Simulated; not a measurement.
## Angle-resolved view of trilayer T-TiS2

How far below the vacuum do the levels of trilayer T-TiS2 lie, and where along the normal do they sit?

Calculated with an electronic-structure code; DFT, PBEsol, plane-wave PAW, default files, scalar-relativistic.

The database entry behind the starting cell is an old determination (1949), so it need not match the best structure at ambient conditions.

### Step 1. Set-up

The structure is trigonal, space group P-3m1 (No. 164). The conventional cell has a = 3.412 Å, b = 3.412 Å, c = 5.695 Å, α = 90.00°, β = 90.00°, γ = 120.00°. Nearest to Ti lie 6 S at 2.43 Å. Nearest to S lie 3 Ti at 2.43 Å. Farther neighbours and most contacts between anions are not listed.

### Step 2. The crystal that the slab is cut from

The crystal itself, as given and without relaxation, is the reference for what the surface changes.

input.yaml

```yaml
crystal:
  lattice:
    - [3.412, 0.0, 0.0]
    - [-1.706, 2.9548786777, 0.0]
    - [0.0, 0.0, 5.695]
  atoms:
    - { symbol: Ti, position: [0.0, 0.0, 0.0] }
    - { symbol: S, position: [0.6666666667, 0.3333333333, 0.75] }
    - { symbol: S, position: [0.3333333333, 0.6666666667, 0.25] }
kpoints:
  mp_grid: { grid: [12, 12, 6] }
scf:
  occupations: { method: fermi_dirac, width: 0.02 }
  n_extra_bands: 12
hamiltonian:
  xc: pbesol
  pseudopotentials: { kind: paw }
output:
  forces: true
  stress: true
  efg: { contact_densities: true }
  dos:
    projected: true
    de: 0.05
    e_range: [-30, 12]
    nscf_kmesh: { grid: [12, 12, 8] }
```

Command:

```bash
$ dft run input.yaml --threads 4 --pin off --max-ram 10240MiB --backend cpu --events-out ev --progress --plain --runs-dir out
```

Numbers of over 12 decimals in the logs are rounded to 6 here.

The log of the run:

```text
scf.n_extra_bands = 12 over 12 filled bands (N_el = 24.0): the run solves 24 bands
Engine: dft, aarch64-unknown-linux-gnu
Pseudopotentials: kind: paw
Pseudopotential: Ti, paw, valence charge 12, recommended cutoff 420 eV (normal), Ti.paw
Pseudopotential: S, paw, valence charge 6, recommended cutoff 420 eV (normal), S.paw
Functional definition: PBEsol
  exchange = pbesol_x
  correlation = pbesol_c
Crystal: 3 atoms, lattice volume = 57.417 Å³
Basis set: ecut = 420 eV, 1123 PW (Γ), exchange–correlation on 48×48×80 points (8 copies of the dense FFT grid, shifted against one another)
Bands: 24, of which v1, the nominal top of the filled ones, is band 12 counted from 1 (11 counted from 0)
Symmetry: 12 space group operations
Space group: P-3m1 (ITA 164), of the structure as read, at distance tolerance 3.9e-5 Å
k-points: 100 of 864
Non-local potential: Ti, projectors of the file, l = 0: 3, l = 1: 2, l = 2: 3, l = 3: 1
Non-local potential: S, projectors of the file, l = 0: 2, l = 1: 2, l = 2: 2
PAW form: soft (Blöchl's): semilocal exchange-correlation on the pseudo side does not see the compensation charge
PAW frozen core: Ti, regenerated for the run's functional, and the local potential with it (the file was generated under x = pbe(κ = 0.804, μ = 0.219515), c = pbe(β = 0.066725))
PAW frozen core: S, regenerated for the run's functional, and the local potential with it (the file was generated under x = pbe(κ = 0.804, μ = 0.219515), c = pbe(β = 0.066725))
PAW one-centre angular grid: Ti, 590 points (default); XC on 64 Gauss nodes
PAW one-centre angular grid: S, 110 points (default); XC on 64 Gauss nodes
Initial density: superposition of atomic densities (neutral atoms: chi_scale 0, normalization atom), corrected by the library's trained network
Initial wavefunctions: pseudopotential atomic-orbital guess
Functional: x = pbesol(κ = 0.804, μ = 0.123457), c = pbesol(β = 0.046)
SCF iter   1: F=—  HF=-4247.724565 eV  |F-HF|=—  |Δ(HF+E_count)|=         —  Δρ=4.54e-3  dr2=1.30e-2  ethr=1.77e-3  ⟨swp⟩=5.8  Hψ=11739  notcnv=0  defer=46
preconditioner: auto → Kerker (q_TF=auto, 2.359 Å⁻¹)  [metal: Δε(μ)=0.011 eV  Ē_g=11.664 eV  σ=0.020 eV  W_gap=0.14  n_scr=10 (ndim 8)  ℏωp=19.6 eV  f_vac=0.009  D(μ)=0.76/eV (n_scr^D=2)]
SCF iter   2: F=—  HF=-4247.721719 eV  |F-HF|=—  |Δ(HF+E_count)|=   2.85e-3  Δρ=2.66e-3  dr2=5.37e-3  ethr=5.41e-5  ⟨swp⟩=2.0  Hψ=3724  notcnv=0  defer=675
SCF iter   3: F=—  HF=-4247.720627 eV  |F-HF|=—  |Δ(HF+E_count)|=   1.09e-3  Δρ=5.96e-4  dr2=2.69e-4  ethr=2.24e-5  ⟨swp⟩=2.0  Hψ=2963  notcnv=0  defer=675
SCF iter   4: F=—  HF=-4247.720647 eV  |F-HF|=—  |Δ(HF+E_count)|=   1.99e-5  Δρ=1.82e-4  dr2=3.14e-5  ethr=1.12e-6  ⟨swp⟩=2.0  Hψ=2526  notcnv=0  defer=675
SCF iter   5: F=—  HF=-4247.720650 eV  |F-HF|=—  |Δ(HF+E_count)|=   2.81e-6  Δρ=4.76e-5  dr2=5.47e-6  ethr=1.31e-7  ⟨swp⟩=2.1  Hψ=2324  notcnv=0  defer=675
SCF iter   6: F=—  HF=-4247.720651 eV  |F-HF|=—  |Δ(HF+E_count)|=   7.73e-7  Δρ=2.01e-5  dr2=9.76e-7  ethr=2.28e-8  ⟨swp⟩=2.6  Hψ=2264  notcnv=0  defer=675
SCF iter   7: F=-4247.720651 eV  HF=-4247.720651 eV  |F-HF|=6.76e-10  |Δ(HF+E_count)|=   7.95e-9  Δρ=3.77e-6  dr2=1.35e-8  ethr=4.17e-10  ⟨swp⟩=7.5  Hψ=11795  notcnv=0
SCF 1 converged in 7 iterations: F = -4247.720651 eV  dr2 = 1.35e-8
  greatest PAW one-centre occupation: 0.999 electrons in one spin orbital (limit 2), on the Ti atom at site 0 (counted from 0), in its partial waves of l = 0
NSCF: frozen V_eff on 131 k-points
SCF converged after 7 iterations
Free energy (F): -4247.720651 eV
Harris-Foulkes:  -4247.720651 eV  (|F-HF|=6.76e-10)
Internal energy: -4247.719756 eV  (E = F + TS)
E sigma→0 (E₀):  -4247.720203 eV
Entropy (-TS):   -0.000895 eV (-0.298 meV/atom)
Fermi energy:    7.711776 eV
--- Per-component energies (eV) ---
  E_band       = -215.432684
  E_kinetic    = 483.720808
  E_local      = -1567.925623  (includes V_loc(G=0)·N_el)
  E_nonlocal   = 64.320692
  E_hartree    = 639.583002
  E_xc         = -289.200833
  E_vxc        = -296.577101  (∫ρ·V_xc dr)
  E_paw        = -2189.379745  (= ΣΔE_a)
  E_vpaw       = -178.139417  (= ΣTr[D̂ρ^β])
  E_aug_tail   = 0.000126  (compensation charges beyond the density's cutoff)
  E_ewald      = -1389.101467
  E_core_change = 0.263283  (= ΣΔE_core)
  E_smearing   = -0.000895  (= −TS)
  E_closure    = -0.000000  (closes the sum)
  Σ components = -4247.720651   (vs F -4247.720651, Δ=0.00e0)
--- Forces (eV/Å), atoms counted from 1 ---
  atom   1  Ti    -0.00000000    -0.00000000     0.00000000
  atom   2  S     -0.00000000    -0.00000000     0.28227700
  atom   3  S     -0.00000000     0.00000000    -0.28227700
  max |Σ_I F_I| component: 3.70e-17 eV/Å
--- Stress (GPa, compression-positive) ---
       -4.043501       0.000000       0.000000
        0.000000      -4.043501      -0.000000
        0.000000      -0.000000      -2.561441
  P = ⅓ Tr σ = -3.5495 GPa (-35.495 kbar)
--- PAW observables at the nuclei: V_zz in 10²¹ V/m², potentials from the cell's mean, atoms counted from 1 ---
  atom   1  Ti V_zz =    -2.082536   η = 0.0000   by run symmetry: allowed
            electrostatic potential = -2524.846432 V   contact ρ = 56639.818500 e/Å³
  atom   2  S  V_zz =    -1.069245   η = 0.0000   by run symmetry: allowed
            electrostatic potential = -1633.624057 V   contact ρ = 19702.946331 e/Å³
  atom   3  S  V_zz =    -1.069245   η = 0.0000   by run symmetry: allowed
            electrostatic potential = -1633.624057 V   contact ρ = 19702.946331 e/Å³
--- Band table (eV; the first three rows and the last of 100) ---
  k-point 0: bands = [... 8 lower, 4.9536, 7.7116, 7.8111, 7.8111, 8.1912, 8.1912, 8.5942, 11.1839, ... 8 higher]
  k-point 1: bands = [... 8 lower, 4.9646, 7.0613, 7.7644, 7.7644, 8.1871, 8.1871, 8.8889, 11.2602, ... 8 higher]
  k-point 2: bands = [... 8 lower, 4.9872, 5.9705, 7.6753, 7.6753, 8.1775, 8.1775, 9.1302, 11.4136, ... 8 higher]
  k-point 99: bands = [... 8 lower, 3.8726, 4.6646, 5.5340, 5.5340, 8.8676, 9.1666, 9.1666, 11.3775, ... 8 higher]
```

Run time: 5.4 s. Hardware: 4 threads of Arm Neoverse V1, shared host; peak memory 0.45 GiB; 16 s of CPU time.

Numbers from this step:

```yaml
free_energy: -4247.7207 eV
energy_at_zero_smearing: -4247.7202 eV
smearing_term_ts: 8.95e-4 eV
fermi_energy: 7.712 eV
symmetry_operations: 12
pressure: -3.549 GPa
zero_of_energy: Fermi level
share_of_occupied_states_in_no_projected_shell: 0.0096 of the occupied states in the window
dos_at_the_fermi_level: 0.2128 states/eV/cell
```

This run's widths, added to any smearing of the DOS itself: Gaussian 0.45 eV, Lorentzian 0.05 eV plus 0.08 an eV of depth. The intensity by binding energy, zero at the Fermi level; values in % of the maximum within 13 eV:

```tsv
binding energy (eV)	21.2 eV	40.8 eV	1486.7 eV	2150 eV	9251.7 eV
-1.0	0.860	0.747	0.760	0.613	0.351
-0.5	1.34	1.14	1.08	0.848	0.439
0.0	5.15	3.86	3.58	2.66	0.969
0.5	16.3	11.9	11.0	8.00	2.59
1.0	33.0	23.8	22.3	16.3	5.29
1.5	54.3	37.9	38.0	27.9	9.47
2.0	57.2	45.3	38.6	28.6	10.6
2.5	86.8	84.9	49.3	36.0	12.7
3.0	79.4	76.4	45.7	33.4	11.9
3.5	44.8	38.7	30.7	23.2	10.1
4.0	44.8	34.5	32.7	24.8	10.6
4.5	47.0	35.7	33.9	25.6	10.7
5.0	25.4	20.0	18.8	14.4	6.76
5.5	8.70	7.06	6.95	5.47	2.88
6.0	3.11	2.68	3.09	2.56	1.63
6.5	1.71	1.61	2.27	1.98	1.47
7.0	1.13	1.19	2.09	1.90	1.56
7.5	0.812	1.000	2.17	2.03	1.79
8.0	0.618	0.931	2.44	2.34	2.16
8.5	0.488	0.952	2.95	2.87	2.73
9.0	0.396	1.07	3.79	3.72	3.61
9.5	0.329	1.33	5.20	5.15	5.06
10.0	0.278	1.84	7.77	7.73	7.65
10.5	0.238	2.97	13.1	13.0	13.0
11.0	-	5.83	26.3	26.3	26.2
11.5	-	13.5	61.6	61.6	61.5
12.0	-	21.5	99.2	99.2	99.2
12.5	-	15.9	77.2	77.3	77.5
13.0	-	8.58	45.0	45.1	45.5
13.5	-	4.66	25.3	25.3	25.7
14.0	-	2.55	13.5	13.5	13.7
14.5	-	1.52	7.71	7.72	7.78
15.0	-	1.02	4.98	4.98	5.00
```

Maxima picked by a test of local sharpness, so broad peaks and shoulders can be missing; peaks within 0.45 eV of a curve's cut are left out. Valence peaks, by row:

```tsv
photon energy (eV)	binding energy (eV)	height (% of the maximum within 13 eV)	main shell	its share (%)
21.2	4.3	49.81	S 3p	67.85
21.2	2.7	100	S 3p	51.24
40.8	12.05	21.62	S 3s	58.75
40.8	4.3	37.51	Ti 3d	74.91
40.8	2.7	100	Ti 3d	86.14
1487	12.05	100	S 3s	97.5
1487	4.3	35.86	S 3p	78.75
1487	2.7	54.96	S 3p	77.9
1487	1.7	39.35	S 3p	83.69
2150	12.05	100	S 3s	97.88
2150	4.3	27.02	S 3p	75.2
2150	2.7	39.88	S 3p	77.24
2150	1.7	29.04	S 3p	81.6
9252	12.05	100	S 3s	98.11
9252	4.3	11.18	S 3p	46.21
9252	2.7	13.67	S 3p	57.3
```

Recipe: projected DOS times atomic cross section and asymmetry factor (unpolarised light, 60° from the beam), occupied states only, Fermi edge at 300 K, a Lorentzian width of 0.05 eV growing by 0.08 eV per eV of binding energy, and a resolution of 0.45 eV. Curves are cut 10 eV under the photon energy, above any shell that the free atom's threshold puts out of reach, or at the lower edge of the window: 10.9 eV at 21.2 eV, 15.2 eV at 40.8 eV, 15.2 eV at 1486.7 eV, 15.2 eV at 2150 eV and 15.2 eV at 9251.7 eV. Matrix elements of the solid and inelastic losses aren't modelled, nor non-dipole terms, which matter above 3 keV.

How the area divides among the shells (%):

```tsv
shell	21.2 eV	40.8 eV	1486.7 eV	2150 eV	9251.7 eV
Ti 4s	0.1	0.5	2.2	2.7	4.6
Ti 3d	37.4	72.3	3.8	2.3	0.2
S 3s	0.0	11.1	57.9	65.7	85.5
S 3p	62.4	16.1	35.8	29.1	9.6
```

Cross sections used, in Mb an electron:

```tsv
shell	21.2 eV	40.8 eV	1486.7 eV	2150 eV	9251.7 eV
Ti 4s	0.081	0.061	2.3e-4	1.0e-4	3.3e-6
Ti 3d	2.5	2.0	9.2e-5	2.2e-5	4.2e-8
S 3s	-	0.21	9.8e-4	4.3e-4	1.0e-5
S 3p	1.1	0.14	2.5e-4	8.0e-5	5.0e-7
```

At this lattice the functional leaves a pressure of -3.5 GPa, which narrows the bands against the functional's own equilibrium. At the Fermi level the DOS is 0.21 states/eV a cell, and on the broadened curves Ti 3d holds 53 % of the total there.

### Step 3. Bands by layer

System of this step: TiS2. The cell holds 9 atoms: 6 S and 3 Ti. Cell: a = 3.412 Å, b = 3.412 Å, c = 29.238 Å, α = 90.0°, β = 90.0°, γ = 120.0°. It derives from TiS2. How the cell was made: sheets cut from a layered crystal; 3 sheets. Regions: L1, 1 atom (1 S); L2, 1 atom (1 Ti); L3, 1 atom (1 S); mid, 1 atom (1 Ti); rest, 5 atoms (4 S and 1 Ti). Vacuum lies along c.

This is the main run. States are solved along the surface zone's path and weighed by where they lie along the normal, since photoemission sees the top layers.

input.yaml

```yaml
crystal:
  lattice:
    - [3.4120000002, 0.0, 0.0]
    - [-1.7060000001, 2.9548786779, 0.0]
    - [0.0, 0.0, 29.2375]
  atoms:
    - { symbol: S, position: [0.3333333333, 0.6666666667, 0.7290575721] }
    - { symbol: Ti, position: [0.0, 0.0, 0.6813334186] }
    - { symbol: S, position: [0.6666666667, 0.3333333333, 0.6338512964] }
    - { symbol: S, position: [0.3333333333, 0.6666666667, 0.5475015107] }
    - { symbol: Ti, position: [0.0, 0.0, 0.5] }
    - { symbol: S, position: [0.6666666667, 0.3333333333, 0.4524984893] }
    - { symbol: S, position: [0.3333333333, 0.6666666667, 0.3661487036] }
    - { symbol: Ti, position: [0.0, 0.0, 0.3186665814] }
    - { symbol: S, position: [0.6666666667, 0.3333333333, 0.2709424279] }
kpoints:
  mp_grid: { grid: [12, 12, 1] }
scf:
  occupations: { method: fermi_dirac, width: 0.02 }
  n_extra_bands: 10
hamiltonian:
  xc: pbesol
  pseudopotentials: { kind: paw }
output:
  forces: true
  write_potential: true
  volumetric_format: []
  efg: { contact_densities: true }
  dos:
    projected: true
    de: 0.05
    e_range: [-30, 12]
    method: { smearing: { sigma: 0.12, scheme: gaussian } }
  eigenstates:
    kpoints:
      - [0.33333333, 0.33333333, 0.0]
      - [0.31666667, 0.31666667, 0.0]
      - [0.3, 0.3, 0.0]
      - [0.28333333, 0.28333333, 0.0]
      - [0.26666667, 0.26666667, 0.0]
      - [0.25, 0.25, 0.0]
      # [... 40 more points ...]
      - [0.36666667, 0.26666667, 0.0]
      - [0.35, 0.3, 0.0]
    e_range: [-8.0, 6.0]
    unfold:
      supercell_matrix: [[1, 0, 0], [0, 1, 0], [0, 0, 1]]
      layers:
        axis: 3
        edges: [0.134132, 0.342408, 0.428534, 0.571466, 0.657592, 0.865868]
```

The log of the run:

```text
[...]
Crystal: 9 atoms, lattice volume = 294.774 Å³
Basis set: ecut = 420 eV, 5749 PW (Γ), exchange–correlation on 48×48×400 points (8 copies of the dense FFT grid, shifted against one another)
Bands: 46, of which v1, the nominal top of the filled ones, is band 36 counted from 1 (35 counted from 0)
Symmetry: 12 space group operations
[...]
k-points: 19 of 144
[...]
SCF iter   1: F=—  HF=-12743.075152 eV  |F-HF|=—  |Δ(HF+E_count)|=         —  Δρ=3.78e-3  dr2=5.95e-2  ethr=1.77e-3  ⟨swp⟩=7.8  Hψ=3825  notcnv=0
[...]
SCF iter   8: F=-12743.066048 eV  HF=-12743.066048 eV  |F-HF|=3.27e-8  |Δ(HF+E_count)|=   1.43e-7  Δρ=4.28e-6  dr2=4.88e-8  ethr=1.39e-10  ⟨swp⟩=16.8  Hψ=7060  notcnv=0
SCF 1 converged in 8 iterations: F = -12743.066048 eV  dr2 = 4.88e-8
[...]
NSCF: frozen V_eff on 48 k-points
WARN: The input density's exchange-correlation potential varies sharply where the density is thin. Do not read a vacuum level from v_tot or v_xc, or from such a field of the output density. On a cell that repeats whose density bears no net charge and no dipole along the vacuum's axis use v_es (v_loc + v_h of the components); under efield.dipole_correction with no amplitude use v_es + v_field, which holds any external [...]
SCF converged after 8 iterations
Free energy (F): -12743.066048 eV
[...]
Internal energy: -12743.064384 eV  (E = F + TS)
E sigma→0 (E₀):  -12743.065216 eV
Entropy (-TS):   -0.001664 eV (-0.185 meV/atom)
Fermi energy:    2.088434 eV
[...]
--- Forces (eV/Å), atoms counted from 1 ---
  atom   1  S      0.00000000    -0.00000000     0.05126175
  atom   2  Ti     0.00000000     0.00000000     0.11310982
  atom   3  S     -0.00000000     0.00000000     0.04775756
  atom   4  S      0.00000000    -0.00000000    -0.02393521
  atom   5  Ti     0.00000000     0.00000000     0.00000000
  atom   6  S      0.00000000     0.00000000     0.02393521
  atom   7  S     -0.00000000    -0.00000000    -0.04775756
  atom   8  Ti    -0.00000000    -0.00000000    -0.11310982
  atom   9  S      0.00000000     0.00000000    -0.05126175
  max |Σ_I F_I| component: 1.85e-17 eV/Å
[...]
atom   1  S  V_zz =    -2.301620   η = 0.0000   by run symmetry: allowed
            electrostatic potential = -1627.832014 V   contact ρ = 19702.419101 e/Å³
  atom   2  Ti V_zz =    -1.988761   η = 0.0000   by run symmetry: allowed
            electrostatic potential = -2518.981057 V   contact ρ = 56640.055720 e/Å³
  atom   3  S  V_zz =    -0.628849   η = 0.0000   by run symmetry: allowed
            electrostatic potential = -1627.666345 V   contact ρ = 19702.712885 e/Å³
  atom   4  S  V_zz =    -0.634087   η = 0.0000   by run symmetry: allowed
            electrostatic potential = -1627.660407 V   contact ρ = 19702.743096 e/Å³
  atom   5  Ti V_zz =    -1.987293   η = 0.0000   by run symmetry: allowed
            electrostatic potential = -2518.997149 V   contact ρ = 56639.863770 e/Å³
  atom   6  S  V_zz =    -0.634087   η = 0.0000   by run symmetry: allowed
            electrostatic potential = -1627.660407 V   contact ρ = 19702.743096 e/Å³
  atom   7  S  V_zz =    -0.628849   η = 0.0000   by run symmetry: allowed
            electrostatic potential = -1627.666345 V   contact ρ = 19702.712885 e/Å³
  atom   8  Ti V_zz =    -1.988761   η = 0.0000   by run symmetry: allowed
            electrostatic potential = -2518.981057 V   contact ρ = 56640.055720 e/Å³
  atom   9  S  V_zz =    -2.301620   η = 0.0000   by run symmetry: allowed
            electrostatic potential = -1627.832014 V   contact ρ = 19702.419101 e/Å³
--- Band table (eV; the first three rows and the last of 19) ---
  k-point 0: bands = [... 32 lower, 2.0435, 2.0435, 2.1351, 2.1351, 2.4987, 2.4987, 2.5213, 2.5213, ... 6 higher]
  k-point 1: bands = [... 32 lower, 1.4793, 1.6464, 1.7427, 2.0127, 2.6635, 2.7024, 2.7113, 2.8573, ... 6 higher]
  k-point 2: bands = [... 32 lower, 1.1540, 1.2639, 1.3097, 1.8515, 2.6315, 2.6549, 2.6723, 3.2881, ... 6 higher]
  k-point 18: bands = [... 32 lower, -0.2844, -0.2028, -0.0586, -0.0586, 3.1401, 3.1660, 3.1776, 3.5769, ... 6 higher]
```

Wall time 15 s (4 threads); peak memory 0.87 GiB.

This step gave:

| Quantity | Value |
| --- | --- |
| free energy | -12743.0660 eV |
| energy at zero smearing | -12743.0652 eV |
| smearing term TS | 0.001664 eV |
| Fermi energy | 2.088 eV |
| DOS at the Fermi level | 1.366 states/eV/cell |
| work function, upper face | 5.854 eV |
| work function, lower face | 5.854 eV |

A(k,E), total over k along the path and E. Zero: Fermi level.

Ten even steps from '0' (0.1 eV⁻¹) to '9' (9.3 eV⁻¹), each cell a mean:
```
777765554433333466665555566777
555554446653335642111111112455
111123444589898544221111134211
000000001125962222344444421000
000000012239995221111111100000
000000132474237532211000000000
000013434652224555433333210000
001343244521002433555554432100
345422444211111231123333454443
875456443111211134223433355678
566776555557876557766788887665
224653444454345543433333345422
234224443321112333443222211332
653345432111111123433222223356
876653322111111112233222222358
234321122111111112224311123542
000000000111111100001344443100
000000000000000000000011100000
000000000000000000000000000000
000000000000000000000000000000
000000000000000000000000000000
000000000000000000000000000000
```
Columns: k along the path (Å⁻¹) from 0 to 2.90; rows upwards: E (eV) from -7.7 to 1.64.

A(k,E), top over k along the path and E. Zero: Fermi level.

Values in eV⁻¹, 12 rows by 16 columns, each cell a mean:
```
1.97 1.93 1.54 1.29 1.35 1.13 0.83 0.97 1.35 1.23 1.10 1.11 1.14 1.20 1.59 1.94
0.32 0.40 0.63 0.82 0.93 1.41 2.01 1.68 1.04 0.88 0.74 0.58 0.52 0.79 0.65 0.34
0.08 0.08 0.10 0.18 0.40 0.88 1.47 1.28 0.58 0.39 0.35 0.46 0.50 0.21 0.09 0.08
0.09 0.12 0.40 0.67 0.95 1.11 0.45 0.74 1.14 1.05 0.81 0.60 0.55 0.29 0.12 0.09
0.67 0.83 0.60 0.77 0.84 0.43 0.33 0.36 0.62 0.43 0.74 0.86 0.85 1.01 0.83 0.66
1.46 1.34 1.47 1.08 0.92 0.88 1.22 1.02 0.88 1.17 0.98 1.23 1.36 1.44 1.49 1.47
0.57 0.87 0.84 1.09 0.88 0.89 0.59 0.76 0.90 0.89 0.95 0.66 0.55 0.52 0.74 0.58
1.40 1.00 1.04 0.80 0.65 0.40 0.35 0.37 0.52 0.76 0.77 0.61 0.56 0.62 0.78 1.36
0.38 0.44 0.29 0.24 0.28 0.35 0.36 0.36 0.32 0.27 0.38 0.57 0.43 0.51 0.59 0.40
0.05 0.05 0.04 0.04 0.05 0.09 0.14 0.12 0.06 0.04 0.05 0.15 0.34 0.25 0.09 0.05
0.02 0.02 0.02 0.02 0.02 0.02 0.02 0.02 0.02 0.02 0.02 0.03 0.04 0.03 0.03 0.02
0.01 0.01 0.01 0.01 0.01 0.01 0.01 0.01 0.01 0.01 0.01 0.02 0.02 0.02 0.02 0.01
```
Columns: k along the path (Å⁻¹) from 0 to 2.90; rows upwards: E (eV) from -7.7 to 1.64.

A(k,E), middle over k along the path and E. Zero: Fermi level.

Ten even steps from '0' (0.02 eV⁻¹) to '9' (2.92 eV⁻¹), each cell a mean:
```
777765554323332356666666667777
666544446653335642111111112456
111233445689898654221111134211
000000001125963222344444421000
000000002238994221111111100000
000000122365246422221000000000
000012324541113454323333210000
001243134520002434554444432100
345422444211111231133333444443
654456443111111133234432344566
555566665557775557766778876555
224553455565456554332344456422
234323432221112223432221111432
443234211111111111232111112244
965554321100000012233222222359
345432222100000122234311112553
000000000121112110001343444200
000000000000000000000012210000
000000000000000000000000000000
000000000000000000000000000000
000000000000000000000000000000
000000000000000000000000000000
```
Columns: k along the path (Å⁻¹) from 0 to 2.90; rows upwards: E (eV) from -7.7 to 1.64.

[end of part 1 of 2]

[Logs are printed without paths, hosts, clocks, repeated set-up lines and the standing remarks that a program may print on its own settings, such as how far it seeks lower states.]

[Hosts, paths, dates, database ids (printed as entryN), source tags and the programs' standing remarks are cut or masked in the printed files.]

[Maps of the electrostatic potential energy from the program leave out the sawtooth potential of an applied field or a dipole correction, so their vacuum need not be flat; work functions include it.]
